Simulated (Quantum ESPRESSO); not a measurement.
# Bands by layer and vacuum level of monolayer H-MoS2, part 4 of 5

How far below the vacuum do the levels of monolayer H-MoS2 lie, and where along the normal do they sit?

Quantum ESPRESSO 7.5; DFT, PBEsol, plane waves, ultrasoft GBRV pseudopotentials, scalar-relativistic.

So far, gap on the k-mesh (eV): step 3 (relaxation) 1.62.

### 6. Bands by layer

The bands are solved at chosen points on the fixed potential, and their plane-wave coefficients give each state's share by layer.

Input file bands.in:

```
&control
  calculation = 'bands'
  prefix = 'pes'
  outdir = './tmp'
  pseudo_dir = './pp'
  verbosity = 'high'
/
&system
  ibrav = 0
  nat = 3
  ntyp = 2
  ecutwfc = 40.0
  ecutrho = 200.0
  occupations = 'smearing'
  nbnd = 21
  smearing = 'fd'
  degauss = 0.00147
/
&electrons
  conv_thr = 1.8e-08
  mixing_beta = 0.3
  electron_maxstep = 120
  mixing_mode = 'local-TF'
  diago_full_acc = .true.
/
ATOMIC_SPECIES
S 32.0600 s_pbesol_v1.4.uspp.F.UPF
Mo 95.9500 mo_pbesol_v1.uspp.F.UPF
CELL_PARAMETERS angstrom
 3.168999940 0.000000000 0.000000000
 -1.584499970 2.744433170 0.000000000
 0.000000000 0.000000000 18.130295470
ATOMIC_POSITIONS crystal
S 0.666666670 0.333333330 0.585192230
Mo 0.333333330 0.666666670 0.500000000
S 0.666666670 0.333333330 0.414807770
K_POINTS crystal
48
 0.33333333 0.33333333 0.00000000 1
 0.31666667 0.31666667 0.00000000 1
 0.30000000 0.30000000 0.00000000 1
 0.28333333 0.28333333 0.00000000 1
 0.26666667 0.26666667 0.00000000 1
 0.25000000 0.25000000 0.00000000 1
 ! [... 40 more points ...]
 0.36666667 0.26666667 0.00000000 1
 0.35000000 0.30000000 0.00000000 1
```

Launch:

```console
OMP_NUM_THREADS=1 mpirun -n 4 pw.x -nk 4 -in bands.in > bands.out
```

Output:

```text
[banner, memory and clock lines left out]
Program PWSCF v.7.5 starts

          URL

     Atomic positions and unit cell read from directory:
     ./tmp/pes.save/

     Message from routine setup:
     using ibrav=0 with symmetry is DISCOURAGED, use correct ibrav instead

     G-vector sticks info

     bravais-lattice index     =            0
     lattice parameter (alat)  =       5.9885  a.u.
     unit-cell volume          =    1064.0851 (a.u.)^3
     number of atoms/cell      =            3
     number of atomic types    =            2
     number of electrons       =        26.00
     number of Kohn-Sham states=           21
     kinetic-energy cutoff     =      40.0000  Ry
     charge density cutoff     =     200.0000  Ry
     Exchange-correlation= SLA  PW   PSX  PSC
                           (   1   4  10   8   0   0   0)

     celldm(1)=   5.988542  celldm(2)=   0.000000  celldm(3)=   0.000000
     celldm(4)=   0.000000  celldm(5)=   0.000000  celldm(6)=   0.000000

     crystal axes: (cart. coord. in units of alat)
               a(1) = (   1.000000   0.000000   0.000000 )
               a(2) = (  -0.500000   0.866025   0.000000 )
               a(3) = (   0.000000   0.000000   5.721141 )

     reciprocal axes: (cart. coord. in units 2 pi/alat)
               b(1) = (  1.000000  0.577351 -0.000000 )
               b(2) = (  0.000000  1.154701  0.000000 )
               b(3) = (  0.000000 -0.000000  0.174790 )

     PseudoPot. # 1 for S  read from file:
     ./pp/s_pbesol_v1.4.uspp.F.UPF
     Pseudo is Ultrasoft + core correction, Zval =  6.0
     Generated by new atomic code, or converted to UPF format
     Using radial grid of  907 points,  6 beta functions with:
                l(1) =   0
                l(2) =   0
                l(3) =   1
                l(4) =   1
                l(5) =   2
                l(6) =   2
     Q(r) pseudized with  8 coefficients,  rinner =    1.300   1.300   1.300
                                                       1.300   1.300

     PseudoPot. # 2 for Mo read from file:
     ./pp/mo_pbesol_v1.uspp.F.UPF
     Pseudo is Ultrasoft + core correction, Zval = 14.0
     Generated by new atomic code, or converted to UPF format
     Using radial grid of  889 points,  6 beta functions with:
                l(1) =   0
                l(2) =   0
                l(3) =   1
                l(4) =   1
                l(5) =   2
                l(6) =   2
     Q(r) pseudized with  6 coefficients,  rinner =    1.000   1.000   1.000
                                                       1.000   1.000

     atomic species   valence    mass     pseudopotential
     S                 6.00    32.06000     S ( 1.00)
     Mo               14.00    95.95000     Mo( 1.00)

     12 Sym. Ops. (no inversion) found

                                    s                        frac. trans.

      isym =  1     identity

 cryst.   s( 1) = (     1          0          0      )
                  (     0          1          0      )
                  (     0          0          1      )

 cart.    s( 1) = (  1.0000000  0.0000000  0.0000000 )
                  (  0.0000000  1.0000000  0.0000000 )
                  (  0.0000000  0.0000000  1.0000000 )

      isym =  2     180 deg rotation - cart. axis [0,1,0]

 cryst.   s( 2) = (    -1          0          0      )
                  (     1          1          0      )
                  (     0          0         -1      )

 cart.    s( 2) = ( -1.0000000  0.0000000  0.0000000 )
                  (  0.0000000  1.0000000  0.0000000 )
                  (  0.0000000  0.0000000 -1.0000000 )

      isym =  3     120 deg rotation - cryst. axis [0,0,1]

 cryst.   s( 3) = (     0          1          0      )
                  (    -1         -1          0      )
                  (     0          0          1      )

 cart.    s( 3) = ( -0.5000000 -0.8660258  0.0000000 )
                  (  0.8660250 -0.5000000  0.0000000 )
                  (  0.0000000  0.0000000  1.0000000 )

      isym =  4     120 deg rotation - cryst. axis [0,0,-1]

 cryst.   s( 4) = (    -1         -1          0      )
                  (     1          0          0      )
                  (     0          0          1      )

 cart.    s( 4) = ( -0.5000000  0.8660258  0.0000000 )
                  ( -0.8660250 -0.5000000  0.0000000 )
                  (  0.0000000  0.0000000  1.0000000 )

      isym =  5     180 deg rotation - cryst. axis [1,-1,0]

 cryst.   s( 5) = (     0         -1          0      )
[...]
cart.    s( 5) = (  0.5000000 -0.8660258  0.0000000 )
[...]
isym =  6     180 deg rotation - cryst. axis [2,1,0]

 cryst.   s( 6) = (     1          1          0      )
[...]
cart.    s( 6) = (  0.5000000  0.8660258  0.0000000 )
[...]
isym =  7     inv. 180 deg rotation - cart. axis [0,0,1]

 cryst.   s( 7) = (     1          0          0      )
[...]
cart.    s( 7) = (  1.0000000  0.0000000  0.0000000 )
[...]
isym =  8     inv. 180 deg rotation - cart. axis [1,0,0]

 cryst.   s( 8) = (    -1          0          0      )
[...]
cart.    s( 8) = ( -1.0000000  0.0000000  0.0000000 )
[...]
isym =  9     inv.  60 deg rotation - cryst. axis [0,0,1]

 cryst.   s( 9) = (    -1         -1          0      )
[...]
cart.    s( 9) = ( -0.5000000  0.8660258  0.0000000 )
[...]
isym = 10     inv.  60 deg rotation - cryst. axis [0,0,-1]

 cryst.   s(10) = (     0          1          0      )
[...]
cart.    s(10) = ( -0.5000000 -0.8660258  0.0000000 )
[...]
isym = 11     inv. 180 deg rotation - cryst. axis [0,1,0]

 cryst.   s(11) = (     1          1          0      )
                  (     0         -1          0      )
                  (     0          0          1      )

 cart.    s(11) = (  0.5000000  0.8660258  0.0000000 )
                  (  0.8660250 -0.5000000  0.0000000 )
                  (  0.0000000  0.0000000  1.0000000 )

      isym = 12     inv. 180 deg rotation - cryst. axis [1,1,0]

 cryst.   s(12) = (     0         -1          0      )
                  (    -1          0          0      )
                  (     0          0          1      )

 cart.    s(12) = (  0.5000000 -0.8660258  0.0000000 )
                  ( -0.8660250 -0.5000000  0.0000000 )
                  (  0.0000000  0.0000000  1.0000000 )

   Cartesian axes

     site n.     atom                  positions (alat units)
         1        S      tau(   1) = (   0.5000000   0.2886750   3.3479673  )
[...]
k(   10) = (   0.1833333   0.3175428   0.0000000), wk =   0.0416667
        k(   11) = (   0.1666667   0.2886753   0.0000000), wk =   0.0416667
        k(   12) = (   0.1500000   0.2598077   0.0000000), wk =   0.0416667
        k(   13) = (   0.1333333   0.2309402   0.0000000), wk =   0.0416667
        k(   14) = (   0.1166667   0.2020727   0.0000000), wk =   0.0416667
        k(   15) = (   0.1000000   0.1732052   0.0000000), wk =   0.0416667
        k(   16) = (   0.0833333   0.1443376   0.0000000), wk =   0.0416667
[...]
cryst. coord.
[...]
k(   41) = (   0.4666667   0.0666667   0.0000000), wk =   0.0416667
        k(   42) = (   0.4500000   0.1000000   0.0000000), wk =   0.0416667
        k(   43) = (   0.4333333   0.1333333   0.0000000), wk =   0.0416667
        k(   44) = (   0.4166667   0.1666667   0.0000000), wk =   0.0416667
        k(   45) = (   0.4000000   0.2000000   0.0000000), wk =   0.0416667
        k(   46) = (   0.3833333   0.2333333   0.0000000), wk =   0.0416667
        k(   47) = (   0.3666667   0.2666667   0.0000000), wk =   0.0416667
        k(   48) = (   0.3500000   0.3000000   0.0000000), wk =   0.0416667

     Dense  grid:    50933 G-vectors     FFT dimensions: (  27,  27, 160)

     Smooth grid:    36161 G-vectors     FFT dimensions: (  25,  25, 144)

     Dynamical RAM for                 wfc:       1.46 MB

     Dynamical RAM for     wfc (w. buffer):       1.46 MB

     Dynamical RAM for           str. fact:       1.55 MB

     Dynamical RAM for           local pot:       0.00 MB

     Dynamical RAM for          nlocal pot:       3.75 MB

     Dynamical RAM for                qrad:       2.27 MB

     Dynamical RAM for          rho,v,vnew:       5.00 MB

     Dynamical RAM for           G-vectors:       3.19 MB

     Dynamical RAM for          h,s,v(r/c):       0.08 MB

     Dynamical RAM for          <psi|beta>:       0.02 MB

     Dynamical RAM for                 psi:       2.91 MB

     Dynamical RAM for                hpsi:       2.91 MB

     Dynamical RAM for                spsi:       2.91 MB

     Dynamical RAM for      wfcinit/wfcrot:       2.92 MB

     Dynamical RAM for           addusdens:      37.11 MB

     The potential is recalculated from file :
     ./tmp/pes.save/charge-density

     negative rho (up, down):  2.610E-03 0.000E+00
     Starting wfcs are   21 randomized atomic wfcs

     Band Structure Calculation
     Davidson diagonalization with overlap

     Computing kpt #:     1  of    12 on this pool

     Computing kpt #:     2  of    12 on this pool

     Computing kpt #:     3  of    12 on this pool

     Computing kpt #:     4  of    12 on this pool

     Computing kpt #:     5  of    12 on this pool

     Computing kpt #:     6  of    12 on this pool

     Computing kpt #:     7  of    12 on this pool

     Computing kpt #:     8  of    12 on this pool

     Computing kpt #:     9  of    12 on this pool

     Computing kpt #:    10  of    12 on this pool

     Computing kpt #:    11  of    12 on this pool

     Computing kpt #:    12  of    12 on this pool

     ethr =  6.92E-11,  avg # of iterations = 59.0

     End of band structure calculation

          k = 0.3333 0.5774 0.0000 (  4590 PWs)   bands (ev):

   -61.1965 -35.4979 -35.4498 -35.3325 -12.4430 -12.3609  -6.0171  -5.1506
    -4.6445  -4.0642  -3.3735  -2.5903  -0.5132   1.1800   2.6404   3.1775
     4.5256   6.7327   7.1239   9.0893   9.9866

          k = 0.3167 0.5485 0.0000 (  4600 PWs)   bands (ev):

   -61.1967 -35.5038 -35.4418 -35.3328 -12.4537 -12.3663  -5.9975  -5.2405
    -4.5501  -4.0433  -3.4007  -2.5594  -0.5453   1.2204   2.6508   3.1386
     4.5058   6.6983   7.2123   9.0429   9.8887

          k = 0.3000 0.5196 0.0000 (  4592 PWs)   bands (ev):

   -61.1973 -35.5138 -35.4249 -35.3340 -12.4879 -12.3831  -5.9373  -5.4005
    -4.3708  -3.9865  -3.4724  -2.4737  -0.6360   1.3313   2.6736   3.0212
     4.4541   6.6927   7.3804   8.9033   9.6134

          k = 0.2833 0.4907 0.0000 (  4590 PWs)   bands (ev):

   -61.1983 -35.5213 -35.4054 -35.3360 -12.5482 -12.4113  -5.8355  -5.5439
    -4.2165  -3.8734  -3.5656  -2.3523  -0.7635   1.4815   2.6945   2.8383
     4.3846   6.7623   7.5680   8.6914   9.2357

          k = 0.2667 0.4619 0.0000 (  4578 PWs)   bands (ev):

   -61.1997 -35.5242 -35.3851 -35.3389 -12.6353 -12.4506  -5.6929  -5.6476
    -4.1361  -3.6854  -3.6603  -2.2126  -0.9024   1.6324   2.6171   2.6995
     4.3110   6.8962   7.7469   8.4316   8.8391

          k = 0.2500 0.4330 0.0000 (  4560 PWs)   bands (ev):

   -61.2016 -35.5217 -35.3647 -35.3427 -12.7482 -12.4997  -5.7062  -5.5120
    -4.1118  -3.7431  -3.4567  -2.0663  -1.0331   1.7450   2.3958   2.6773
     4.2430   7.0662   7.8463   8.1388   8.5074

          k = 0.2333 0.4041 0.0000 (  4570 PWs)   bands (ev):

   -61.2039 -35.5136 -35.3474 -35.3448 -12.8840 -12.5571  -5.7211  -5.2965
    -4.1249  -3.8052  -3.2184  -1.9219  -1.1432   1.7747   2.2277   2.6236
     4.1819   7.2087   7.7695   7.8233   8.3014

          k = 0.2167 0.3753 0.0000 (  4566 PWs)   bands (ev):

   -61.2067 -35.4999 -35.3529 -35.3255 -13.0385 -12.6208  -5.6980  -5.0516
    -4.1681  -3.8401  -2.9865  -1.7855  -1.2278   1.7009   2.1514   2.5417
     4.1205   7.1349   7.4967   7.7423   8.1175

          k = 0.2000 0.3464 0.0000 (  4542 PWs)   bands (ev):

[...]
4.0464   6.8514   7.1706   7.6975   8.0974

          k = 0.1833 0.3175 0.0000 (  4546 PWs)   bands (ev):

[...]
3.9482   6.5287   6.8540   7.4588   8.3053

          k = 0.1667 0.2887 0.0000 (  4540 PWs)   bands (ev):

[...]
3.8197   6.2145   6.5530   7.1945   8.3619

          k = 0.1500 0.2598 0.0000 (  4542 PWs)   bands (ev):

[...]
3.6612   5.9214   6.2719   6.9385   8.1736

          k = 0.1333 0.2309 0.0000 (  4524 PWs)   bands (ev):

[...]
3.4778   5.6542   6.0139   6.6990   7.9761

          k = 0.1167 0.2021 0.0000 (  4522 PWs)   bands (ev):

[...]
3.2787   5.4151   5.7814   6.4791   7.7847

          k = 0.1000 0.1732 0.0000 (  4516 PWs)   bands (ev):

[...]
3.0746   5.2051   5.5765   6.2798   7.5138

          k = 0.0833 0.1443 0.0000 (  4522 PWs)   bands (ev):

[...]
2.8769   5.0247   5.4008   6.1000   7.0642

[...]
k = 0.4667 0.3464 0.0000 (  4560 PWs)   bands (ev):

[...]
3.7756   5.7265   7.6799   8.0041   8.5619

          k = 0.4500 0.3753 0.0000 (  4580 PWs)   bands (ev):

[...]
3.7186   5.8180   8.0378   8.2406   8.6050

          k = 0.4333 0.4041 0.0000 (  4576 PWs)   bands (ev):

[...]
3.8453   5.9319   8.4471   8.5239   8.6875

          k = 0.4167 0.4330 0.0000 (  4582 PWs)   bands (ev):

[...]
4.0082   6.0624   8.6471   8.6755   8.9420

          k = 0.4000 0.4619 0.0000 (  4590 PWs)   bands (ev):

   -61.1985 -35.5491 -35.3744 -35.3364 -12.5531 -12.4235  -5.8002  -5.7709
    -4.4629  -3.5991  -3.2387  -2.3662  -0.7618   1.5692   2.7794   2.9262
     4.1732   6.2062   8.2843   8.7728   9.1920

          k = 0.3833 0.4907 0.0000 (  4594 PWs)   bands (ev):

   -61.1977 -35.5344 -35.3984 -35.3349 -12.5120 -12.3995  -5.8683  -5.6178
    -4.4443  -3.5883  -3.5305  -2.4286  -0.6880   1.4398   2.7931   2.9237
     4.3203   6.3602   7.8860   8.8696   9.4649

          k = 0.3667 0.5196 0.0000 (  4590 PWs)   bands (ev):

   -61.1971 -35.5189 -35.4216 -35.3337 -12.4768 -12.3795  -5.9470  -5.4251
    -4.4665  -3.8718  -3.4584  -2.5004  -0.6085   1.3141   2.7033   3.0512
     4.4337   6.5184   7.5249   8.9684   9.7114

          k = 0.3500 0.5485 0.0000 (  4594 PWs)   bands (ev):

   -61.1967 -35.5047 -35.4411 -35.3328 -12.4523 -12.3659  -5.9987  -5.2437
    -4.5630  -4.0279  -3.3985  -2.5633  -0.5413   1.2177   2.6546   3.1428
     4.5031   6.6636   7.2429   9.0525   9.9048

     XML data file, pseudopotentials, collected wavefunctions

                                        0.00s GPU  (     732 calls)
```

It took 22 s on 4 MPI ranks of Arm Neoverse V1, shared host; 87 s of CPU time.

A(k,E), total over k along the path and E. Zero: valence-band maximum.

Ten even steps from '_' (0.04 eV⁻¹) to '@' (4.07 eV⁻¹), each cell a mean:
```
....________..::..________________::::::::------====::......
--==--....____..::--::::--::::::--::..::::::........--====--
::--======--::::::++%%@@@@@@@@**==----::....::::------::::::
____..--====++**##**==------==******++++++==--------::..____
::::::..::------::..__________....::::::............::::::::
....____________________________________________________....
____________________________________________________________
..__________________..........____________________________..
::::::..______..::--::::::::::--::..____________....::::::::
____..::----====--::....__......::--::::::--====--::....____
______..------::::::----------------==++++==------..________
....::::....::....::--++##++==::::::======--------==--::....
::::......--::::==++++==----====++==::............::--::::--
--::::--::....--====++++++++++++::::--::::..........::--::--
--==**++==--====----::......::--==--....::::----------====--
--==------==++==::..____________::==++==--::::::::::::::----
--::....::--....__________________....--==------::::::..::--
----::----::::::..______________..........::------::::..----
::--==--::::....::::::........::::::::::::........::==++--::
....________________..::::::..__________..::::::::::........
____________________________________________________________
____________________________________________________________
```
Columns: k along the path (Å⁻¹) from 0 to 3.13; rows upwards: E (eV) from -7.14 to 4.17.

(Part 4 of 5 ends here.)

[Logs are printed without paths, hosts, clocks, repeated set-up lines and the standing remarks that a program may print on its own settings, such as how far it seeks lower states.]

[Hosts, paths, dates, database ids (printed as entryN), source tags and the programs' standing remarks are cut or masked in the printed files.]

[Maps of the electrostatic potential energy from the unnamed code leave out the sawtooth potential of an applied field or a dipole correction, so their vacuum need not be flat; work functions include it.]
